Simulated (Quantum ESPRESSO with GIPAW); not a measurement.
**17O and 181Ta NMR of Ta2O5, calculated**

Aim: the magnetic shielding of every site in Ta2O5.

Program: Quantum ESPRESSO with GIPAW 8.0dev (patched build). Level of theory: DFT, PBEsol, plane-wave PAW (pslibrary 1.0.0 recipes), scalar-relativistic, GIPAW; a patched development version of the program. Results are calculated unless marked as measured.

### Step 1. The structure

It takes space group C2/c (No. 15, monoclinic). The conventional cell has a = 12.785 Å, b = 4.854 Å, c = 5.528 Å, α = 90.00°, β = 104.26°, γ = 90.00°. Ta has 6 O at 1.84 to 2.14 Å nearest. Nearest to O lie 3 Ta at 1.99 to 2.14 Å. O has 2 Ta at 1.84 to 1.98 Å nearest. Nearest to O lie 2 Ta at 1.91 Å. Farther neighbours and most contacts between anions are not listed.

The cell is an entry of the Crystallography Open Database; it need not be the form that is stable at ambient conditions.

This structure had its atoms relaxed beforehand (DFT, PBEsol, plane-wave PAW (pslibrary 1.0.0 recipes), Quantum ESPRESSO with GIPAW), starting from the database entry, since shieldings follow bond lengths closely.

### Step 2. Ground state

First the ground state. The response equations take the occupied wavefunctions as exact, so conv_thr is set much tighter than for an energy. No empty states are asked for: the response is solved without them. The mesh has a spacing of 0.35 Å⁻¹ at most. The PAW files were made with ld1.x from the pslibrary 1.0.0 recipes, with GIPAW reconstruction switched on.

scf.in reads:

```
&control
  calculation = 'scf'
  prefix = 'x'
  outdir = './tmp/'
  pseudo_dir = './'
/
&system
  ibrav = 0
  nat = 14
  ntyp = 2
  ecutwfc = 55
  ecutrho = 330
  nbnd = 56
/
&electrons
  conv_thr = 1.0d-10
  mixing_beta = 0.7
  electron_maxstep = 100
/
ATOMIC_SPECIES
  Ta 180.948 Ta.pbesol-spn-kjpaw_psl.1.0.0-gipaw.UPF
  O 15.999 O.pbesol-n-kjpaw_psl.1.0.0-gipaw.UPF
CELL_PARAMETERS angstrom
  6.39265000 -2.42685000 0.00000000
  6.39265000 2.42685000 0.00000000
  -1.36195000 0.00000000 5.35719000
ATOMIC_POSITIONS crystal
  Ta 0.38669812 0.89448188 0.76683007
  Ta 0.10551812 0.61330188 0.73316993
  Ta 0.61330188 0.10551812 0.23316993
  Ta 0.89448188 0.38669812 0.26683007
  O 0.72506501 0.86446972 0.87299977
  O 0.13553028 0.27493499 0.62700023
  O 0.27493499 0.13553028 0.12700023
  O 0.86446972 0.72506501 0.37299977
  O 0.44153751 0.33689782 0.52304490
  O 0.66310218 0.55846249 -0.02304490
  O 0.55846249 0.66310218 0.47695510
  O 0.33689782 0.44153751 1.02304490
  O 0.10427625 0.89572375 0.75000000
  O 0.89572375 0.10427625 0.25000000
K_POINTS automatic
  4 4 4 0 0 0
```

The run is started by

```console
> mpirun -np 4 pw.x -nk 4 -in scf.in > scf.out
```

Log:

```text
using ibrav=0 with symmetry is DISCOURAGED, use correct ibrav instead

     bravais-lattice index     =            0
     lattice parameter (alat)  =      12.9216  a.u.
     unit-cell volume          =    1121.7279 (a.u.)^3
     number of atoms/cell      =           14
     number of atomic types    =            2
     number of electrons       =       112.00
     number of Kohn-Sham states=           56
     kinetic-energy cutoff     =      55.0000  Ry
     charge density cutoff     =     330.0000  Ry
     scf convergence threshold =      1.0E-10
     mixing beta               =       0.7000
     number of iterations used =            8  plain     mixing
     Exchange-correlation= SLA-PW-PSX-PSC
                           (   1   4  10   8   0   0   0)
[...]
Ta               13.00   180.94800     Ta( 1.00)
     O                 6.00    15.99900     O ( 1.00)

      4 Sym. Ops., with inversion, found ( 2 have fractional translation)
[...]
number of k points=    24
[...]
Dense  grid:   113535 G-vectors     FFT dimensions: (  75,  75,  64)

     Smooth grid:    61851 G-vectors     FFT dimensions: (  64,  64,  50)

     Check: negative core charge=   -0.000002

     Initial potential from superposition of free atoms

     starting charge     111.9969, renormalised to     112.0000
     Starting wfcs are   80 randomized atomic wfcs

     Self-consistent Calculation

     iteration #  1     ecut=    55.00 Ry     beta= 0.70
     Davidson diagonalization with overlap
     ethr =  1.00E-02,  avg # of iterations =  1.2

     total energy              =   -3281.17872332 Ry
     estimated scf accuracy    <       5.79754687 Ry

     iteration #  2     ecut=    55.00 Ry     beta= 0.70
     Davidson diagonalization with overlap
     ethr =  5.18E-03,  avg # of iterations =  9.8

     total energy              =   -3283.33015297 Ry
     estimated scf accuracy    <       9.27549743 Ry

     iteration #  3     ecut=    55.00 Ry     beta= 0.70
     Davidson diagonalization with overlap
     ethr =  5.18E-03,  avg # of iterations =  2.0

     total energy              =   -3282.35029563 Ry
     estimated scf accuracy    <       2.68104073 Ry

[...]
c_bands: 9 eigenvalues not converged on the other pools
[...]
total energy              =   -3284.68724024 Ry
[...]
iteration # 57     ecut=    55.00 Ry     beta= 0.70
     Davidson diagonalization with overlap
     ethr =  1.31E-13,  avg # of iterations =  2.9

     total energy              =   -3284.68724024 Ry
     estimated scf accuracy    <          1.8E-10 Ry

     iteration # 58     ecut=    55.00 Ry     beta= 0.70
     Davidson diagonalization with overlap
     ethr =  1.31E-13,  avg # of iterations =  3.9

     End of self-consistent calculation
     [one-electron energies left out]

!    total energy              =   -3284.68724024 Ry
     total all-electron energy =   -126304.173085 Ry
     estimated scf accuracy    <          2.7E-11 Ry

     The total energy is the sum of the following terms:
     one-electron contribution =    -236.57813732 Ry
     hartree contribution      =     182.16463486 Ry
     xc contribution           =    -235.42002615 Ry
     ewald contribution        =    -579.82870656 Ry
     one-center paw contrib.   =   -2415.02500507 Ry

     convergence has been achieved in  58 iterations
[...]
JOB DONE.
```

It took 11 min on 4 MPI ranks of Arm Neoverse V1, shared host; peak memory 1.1 GiB; 45 min of CPU time.

It converged in 58 cycles to an estimated accuracy of 3e-11 Ry, on 24 irreducible k-points.

### Step 3. Shieldings

The job finds the current that a weak uniform field induces (applied as a long wave, q_gipaw) and the field that this current makes at each nucleus. On atoms with p or d valence electrons much of the paramagnetic part arises close to the nucleus, where the PAW partial waves rebuild the true states. pawproj makes the reconstruction use the PAW data sets' own projectors.

nmr.in reads:

```
&inputgipaw
  job = 'nmr'
  prefix = 'x'
  tmp_dir = './tmp/'
  restart_mode = 'from_scratch'
  verbosity = 'low'
  q_gipaw = 0.01
  spline_ps = .true.
  conv_threshold = 1.0d-11
  use_nmr_macroscopic_shape = .false.
  pawproj(1) = .true.
  pawproj(2) = .true.
/
```

The run is started by

```console
> mpirun -np 4 gipaw.x -in nmr.in > nmr.out
```

Log:

```text
[banner, memory and clock lines left out]
[a note of our patched build left out]

     Parallelizing q-star over 1 images

     IMPORTANT: XC functional enforced from input :
     Exchange-correlation= PBESOL
                           (   1   4  10   8   0   0   0)
     Any further DFT definition will be discarded
     Please, verify this is what you really want

     Check: negative core charge=   -0.000002
[...]
alpha_pv=    134.6422 eV

     spline_ps is .false., expect some extrapolation errors

     q-space interpolation up to    66.00 Rydberg

     GIPAW job: nmr
     NMR macroscopic correction: no
[...]
Computing the magnetic susceptibility     isolve=0    ethr=  0.1000E-10
     Starting from scratch
     k-point #    1 of    24      pool #  1    cpu time:       1.7
[...]
End of magnetic susceptibility calculation

     f-sum rule (1st term):
          -118.1848          0.0000         -0.0158
            -0.0000       -118.1875          0.0000
            -0.0152         -0.0000       -118.1767

     f-sum rule (2nd term):
            -3.0975          0.0000          0.0187
             0.0000         -3.1004          0.0000
             0.0180          0.0000         -3.1163

     f-sum rule (should be  -121.2768):
          -121.2824          0.0000          0.0028
            -0.0000       -121.2879          0.0000
             0.0027         -0.0000       -121.2930

[... susceptibilities left out ...]
     Contributions to the NMR chemical shifts: -------------------------------

     Macroscopic shape contribution in ppm:                    0.00
             0.0000          0.0000          0.0000
             0.0000          0.0000          0.0000
             0.0000          0.0000          0.0000

     Core contribution in ppm:

     Atom  1  Ta  pos: (  1.045036  0.180221  0.600786)  core sigma:        9173.71
     Atom  2  Ta  pos: (  0.525991  0.180221  0.574414)  core sigma:        9173.71
     Atom  3  Ta  pos: (  0.625581 -0.180221  0.182681)  core sigma:        9173.71
     Atom  4  Ta  pos: (  1.144626 -0.180221  0.209052)  core sigma:        9173.71
     Atom  5  O   pos: (  1.312169  0.049477  0.683966)  core sigma:         270.50
     Atom  6  O   pos: (  0.258858  0.049477  0.491234)  core sigma:         270.50
     Atom  7  O   pos: (  0.358447 -0.049477  0.099500)  core sigma:         270.50
     Atom  8  O   pos: (  1.411759 -0.049477  0.292233)  core sigma:         270.50
     Atom  9  O   pos: (  0.623578 -0.037138  0.409788)  core sigma:         270.50
     Atom 10  O   pos: (  1.146628 -0.037138 -0.018055)  core sigma:         270.50
     Atom 11  O   pos: (  1.047039  0.037138  0.373678)  core sigma:         270.50
     Atom 12  O   pos: (  0.523988  0.037138  0.801521)  core sigma:         270.50
     Atom 13  O   pos: (  0.785513  0.280898  0.587600)  core sigma:         270.50
     Atom 14  O   pos: (  0.885103 -0.280898  0.195867)  core sigma:         270.50

     Bare contribution in ppm:

     Atom  1  Ta  pos: (  1.045036  0.180221  0.600786)  bare sigma:         -12.32
[...]
Atom  2  Ta  pos: (  0.525991  0.180221  0.574414)  bare sigma:         -12.32
[...]
Atom  3  Ta  pos: (  0.625581 -0.180221  0.182681)  bare sigma:         -12.32
[...]
Atom  4  Ta  pos: (  1.144626 -0.180221  0.209052)  bare sigma:         -12.32
[...]
Atom  5  O   pos: (  1.312169  0.049477  0.683966)  bare sigma:         -32.51
[...]
Atom  6  O   pos: (  0.258858  0.049477  0.491234)  bare sigma:         -32.51
[...]
Atom  7  O   pos: (  0.358447 -0.049477  0.099500)  bare sigma:         -32.51
[...]
Atom  8  O   pos: (  1.411759 -0.049477  0.292233)  bare sigma:         -32.51
[...]
Atom  9  O   pos: (  0.623578 -0.037138  0.409788)  bare sigma:         -71.31
[...]
Atom 10  O   pos: (  1.146628 -0.037138 -0.018055)  bare sigma:         -71.31
[...]
Atom 11  O   pos: (  1.047039  0.037138  0.373678)  bare sigma:         -71.31
[...]
Atom 12  O   pos: (  0.523988  0.037138  0.801521)  bare sigma:         -71.31
[...]
Atom 13  O   pos: (  0.785513  0.280898  0.587600)  bare sigma:         -72.14
[...]
Atom 14  O   pos: (  0.885103 -0.280898  0.195867)  bare sigma:         -72.14
[...]
Diamagnetic contribution in ppm:

     Atom  1  Ta  pos: (  1.045036  0.180221  0.600786)  dia sigma:         -73.59
[...]
Atom  2  Ta  pos: (  0.525991  0.180221  0.574414)  dia sigma:         -73.59
[...]
Atom  3  Ta  pos: (  0.625581 -0.180221  0.182681)  dia sigma:         -73.59
[...]
Atom  4  Ta  pos: (  1.144626 -0.180221  0.209052)  dia sigma:         -73.59
[...]
Atom  5  O   pos: (  1.312169  0.049477  0.683966)  dia sigma:          17.73
[...]
Atom  6  O   pos: (  0.258858  0.049477  0.491234)  dia sigma:          17.73
[...]
Atom  7  O   pos: (  0.358447 -0.049477  0.099500)  dia sigma:          17.73
[...]
Atom  9  O   pos: (  0.623578 -0.037138  0.409788)  para sigma:        -236.51
[...]
Atom 10  O   pos: (  1.146628 -0.037138 -0.018055)  para sigma:        -236.51
[...]
Atom 11  O   pos: (  1.047039  0.037138  0.373678)  para sigma:        -236.51
[...]
Atom 12  O   pos: (  0.523988  0.037138  0.801521)  para sigma:        -236.51
[...]
Atom 13  O   pos: (  0.785513  0.280898  0.587600)  para sigma:        -239.39
[...]
Atom 14  O   pos: (  0.885103 -0.280898  0.195867)  para sigma:        -239.39
[...]
Paramagnetic US occ-occ contribution in ppm:

     Atom  1  Ta  pos: (  1.045036  0.180221  0.600786)  para_oo sigma:         -43.40
[...]
Atom  2  Ta  pos: (  0.525991  0.180221  0.574414)  para_oo sigma:         -43.40
[...]
Atom  3  Ta  pos: (  0.625581 -0.180221  0.182681)  para_oo sigma:         -43.40
[...]
Atom  4  Ta  pos: (  1.144626 -0.180221  0.209052)  para_oo sigma:         -43.40
[...]
Atom  5  O   pos: (  1.312169  0.049477  0.683966)  para_oo sigma:           1.05
[...]
Atom  6  O   pos: (  0.258858  0.049477  0.491234)  para_oo sigma:           1.05
[...]
Atom  7  O   pos: (  0.358447 -0.049477  0.099500)  para_oo sigma:           1.05
[...]
Atom  8  O   pos: (  1.411759 -0.049477  0.292233)  para_oo sigma:           1.05
[...]
Atom  9  O   pos: (  0.623578 -0.037138  0.409788)  para_oo sigma:           0.97
[...]
Atom 10  O   pos: (  1.146628 -0.037138 -0.018055)  para_oo sigma:           0.97
[...]
Atom 11  O   pos: (  1.047039  0.037138  0.373678)  para_oo sigma:           0.97
[...]
Atom 12  O   pos: (  0.523988  0.037138  0.801521)  para_oo sigma:           0.97
[...]
Atom 13  O   pos: (  0.785513  0.280898  0.587600)  para_oo sigma:           0.85
[...]
Atom 14  O   pos: (  0.885103 -0.280898  0.195867)  para_oo sigma:           0.85
[...]
Paramagnetic US L_R Q_R contribution in ppm:

     Atom  1  Ta  pos: (  1.045036  0.180221  0.600786)  para_lq sigma:        2178.80
[...]
Atom  2  Ta  pos: (  0.525991  0.180221  0.574414)  para_lq sigma:        2178.80
[...]
Atom  3  Ta  pos: (  0.625581 -0.180221  0.182681)  para_lq sigma:        2178.80
[...]
Atom  4  Ta  pos: (  1.144626 -0.180221  0.209052)  para_lq sigma:        2178.80
[...]
Atom  5  O   pos: (  1.312169  0.049477  0.683966)  para_lq sigma:        -207.04
[...]
Atom  6  O   pos: (  0.258858  0.049477  0.491234)  para_lq sigma:        -207.04
[...]
Atom  7  O   pos: (  0.358447 -0.049477  0.099500)  para_lq sigma:        -207.04
[...]
Atom  8  O   pos: (  1.411759 -0.049477  0.292233)  para_lq sigma:        -207.04
[...]
Atom  9  O   pos: (  0.623578 -0.037138  0.409788)  para_lq sigma:        -210.91
[...]
Atom 10  O   pos: (  1.146628 -0.037138 -0.018055)  para_lq sigma:        -210.91
[...]
Atom 11  O   pos: (  1.047039  0.037138  0.373678)  para_lq sigma:        -210.91
[...]
Atom 12  O   pos: (  0.523988  0.037138  0.801521)  para_lq sigma:        -210.91
[...]
Atom 13  O   pos: (  0.785513  0.280898  0.587600)  para_lq sigma:        -210.22
[...]
Atom 14  O   pos: (  0.885103 -0.280898  0.195867)  para_lq sigma:        -210.22
[...]
Total NMR chemical shifts in ppm: ---------------------------------------
     (adopting the Simpson convention for anisotropy and asymmetry)-----------

     Atom  1  Ta  pos: (  1.045036  0.180221  0.600786)  Total sigma:        3236.46
          3253.4410         16.5119       -171.2146
           138.7140       3216.0453        187.7402
          -179.4672         66.4083       3239.8865

     Ta      1    anisotropy:   -383.88    eta:    0.5037
[...]
Atom  2  Ta  pos: (  0.525991  0.180221  0.574414)  Total sigma:        3236.46
[... its tensor is left out ...]
     Atom  3  Ta  pos: (  0.625581 -0.180221  0.182681)  Total sigma:        3236.46
[... its tensor is left out ...]
     Atom  4  Ta  pos: (  1.144626 -0.180221  0.209052)  Total sigma:        3236.46
[... its tensor is left out ...]
     Atom  5  O   pos: (  1.312169  0.049477  0.683966)  Total sigma:         -99.45
           -84.1086        -20.1167        -27.7371
           -27.7402        -32.4947         47.7504
           -45.6152         48.6662       -181.7561

     O       5    anisotropy:   -155.49    eta:    0.8473
[...]
Atom  6  O   pos: (  0.258858  0.049477  0.491234)  Total sigma:         -99.45
[... its tensor is left out ...]
     Atom  7  O   pos: (  0.358447 -0.049477  0.099500)  Total sigma:         -99.45
[... its tensor is left out ...]
     Atom  8  O   pos: (  1.411759 -0.049477  0.292233)  Total sigma:         -99.45
[... its tensor is left out ...]
     Atom  9  O   pos: (  0.623578 -0.037138  0.409788)  Total sigma:        -229.64
          -388.0563        -28.5234        -17.5452
           -28.1219       -222.0373        196.3677
           -35.8349        226.4570        -78.8356

     O       9    anisotropy:    458.34    eta:    0.0753
[...]
Atom 10  O   pos: (  1.146628 -0.037138 -0.018055)  Total sigma:        -229.64
[... its tensor is left out ...]
     Atom 11  O   pos: (  1.047039  0.037138  0.373678)  Total sigma:        -229.64
[... its tensor is left out ...]
     Atom 12  O   pos: (  0.523988  0.037138  0.801521)  Total sigma:        -229.64
[... its tensor is left out ...]
     Atom 13  O   pos: (  0.785513  0.280898  0.587600)  Total sigma:        -232.80
            35.0230          0.0000          5.6607
             0.0000       -331.8389         -0.0000
             8.4531          0.0000       -401.5894

     O      13    anisotropy:    401.91    eta:    0.2607
[...]
Atom 14  O   pos: (  0.885103 -0.280898  0.195867)  Total sigma:        -232.80
[... its tensor is left out ...]
```

Elapsed: 54 min, on 4 MPI ranks; peak memory 0.67 GiB; 3.6 h of CPU time.

The f-sum rule is met to 0.016 of 121.3 (0.01 %). Converged shieldings require that this miss be small, but a small miss does not prove them.

From the symmetric part of each tensor, with principal values σ11 ≤ σ22 ≤ σ33: σ_iso is their mean, the span is σ33 − σ11 and the skew 3(σ_iso − σ22)/span. (gipaw.x prints an anisotropy in another convention.)

| site | atom no. | atoms in cell | σ_iso (ppm) | span (ppm) | skew |
| --- | --- | --- | --- | --- | --- |
| Ta | 1 | 4 | 3236 | 448 | -0.42 |
| O(1) | 5 | 4 | -99.5 | 199.4 | -0.12 |
| O(2) | 9 | 4 | -229.6 | 469.8 | 0.90 |
| O(3) | 13 | 2 | -232.8 | 436.8 | 0.68 |

The macroscopic shape term is switched off. For a spherical sample the valence susceptibility of this run would add about 3 ppm to every site, a rough estimate, since the susceptibility converges slowly and lacks part of the PAW terms. Differences within the crystal don't depend on it, but shieldings of different compounds can't be compared to better than a few ppm without it.

In this run the largest span is that of O(2) (site symmetry 1), with principal values -393.9, -370.9 and 75.9 ppm.

How the isotropic values are made up (ppm). The core part is that of the free atom's core; bare is the current of the smooth valence states; the last two are what the PAW spheres add to the diamagnetic and the paramagnetic current:

| site | core | bare | reconstruction, dia | reconstruction, para |
| --- | --- | --- | --- | --- |
| Ta | 9173.7 | -12.3 | -73.6 | -5851.3 |
| O(1) | 270.5 | -32.5 | 17.7 | -355.2 |
| O(2) | 270.5 | -71.3 | 17.6 | -446.5 |
| O(3) | 270.5 | -72.1 | 17.6 | -448.8 |

17O and 181Ta also have a quadrupolar coupling here. It is not given: on PAW files the efg job of this gipaw.x leaves out the augmentation charge of neighbouring atoms and can miss by tens of per cent.

### Step 4. From shieldings to shifts

Covalently bonded atoms count as neighbours within 1.18 times the sum of their radii. Otherwise a cation's neighbours lie within 1.2 times its shortest bond (1.3 for large cations, each anion's radius taken off where they differ), and an anion's are the cations that count it.

| site | atom no. | atoms in cell | surroundings | bonds (Å) | σ_iso (ppm) |
| --- | --- | --- | --- | --- | --- |
| Ta | 1 | 4 | TaO6 | 1.84 to 2.14 | 3236 |
| O(1) | 5 | 4 | bound to Ta3 | 1.99 to 2.14 | -99.5 |
| O(2) | 9 | 4 | bound to Ta2 | 1.84 to 1.98 | -229.6 |
| O(3) | 13 | 2 | bound to Ta2 | 1.906 | -232.8 |

By surroundings the O shieldings are 2-coordinate: -232.8 to -229.6; 3-coordinate: -99.5 ppm.

### Step 5. What the settings change

Each row names what was changed: another functional shows how far the paramagnetic term hangs on the exchange-correlation form.

Changes of σ_iso (ppm) against the run above (PBEsol, cutoffs 55 and 330 Ry, mesh 4×4×4, 4.3 h). Times are CPU times of pw.x and gipaw.x together, on 4 MPI ranks of Arm Neoverse V1, shared host; on a shared host they are rough.

| run | CPU time | f-sum miss | Ta | O(1) | O(2) | O(3) |
| --- | --- | --- | --- | --- | --- | --- |
| PBE | 4.3 h | 0.014 | +56.6 | +7.9 | +8.1 | +8.7 |

### Step 6. What came out

```json
{"17O shielding without shape term": "-232.8, -229.6, -99.5 ppm", "181Ta shielding without shape term": "3236 ppm"}
```

**Reading.** 17O has 3 sites, in the ratio 1:2:2: O(3) (bound to Ta2) at a shielding of -232.8, O(2) (bound to Ta2) at a shielding of -229.6 and O(1) (bound to Ta3) at a shielding of -99.5 ppm, shape term left out. A shift needs a reference, δ = σ_ref − σ, fixed on measured compounds; for 17O of this kind at this level too few were at hand, or they scattered too widely about a line, so none is given. A finer mesh and a higher cutoff were not carried through on these files. The largest change with the functional is 56.6 ppm in absolute shielding; part of that drops out once each functional has its own reference line. Spin-orbit coupling is missing, which matters for Ta and for the light atoms bound to such centres. The scalar-relativistic files are used with non-relativistic response operators, which weighs most on the heavy atoms' own shieldings. This build of gipaw.x prints that it is not audited and that its numbers are no references by themselves. It also reports spline_ps as false although the input sets it; why was not traced. pw.x warned of eigenvalues not converged in some cycles of 2 ground-state runs, which then met the threshold.

[Banner, clock, file and message-heading lines were taken out of the pw.x and gipaw.x logs.]

[Logs are printed without paths, hosts, clocks, repeated set-up lines and the standing remarks that a program may print on its own settings, such as how far it seeks lower states.]

[Hosts, paths, dates, database ids (printed as entryN), source tags and the programs' standing remarks are cut or masked in the printed files.]

[Where no reference line passes its bar on scatter, no shift is given, so a measured shift of this compound may stand uncompared.]
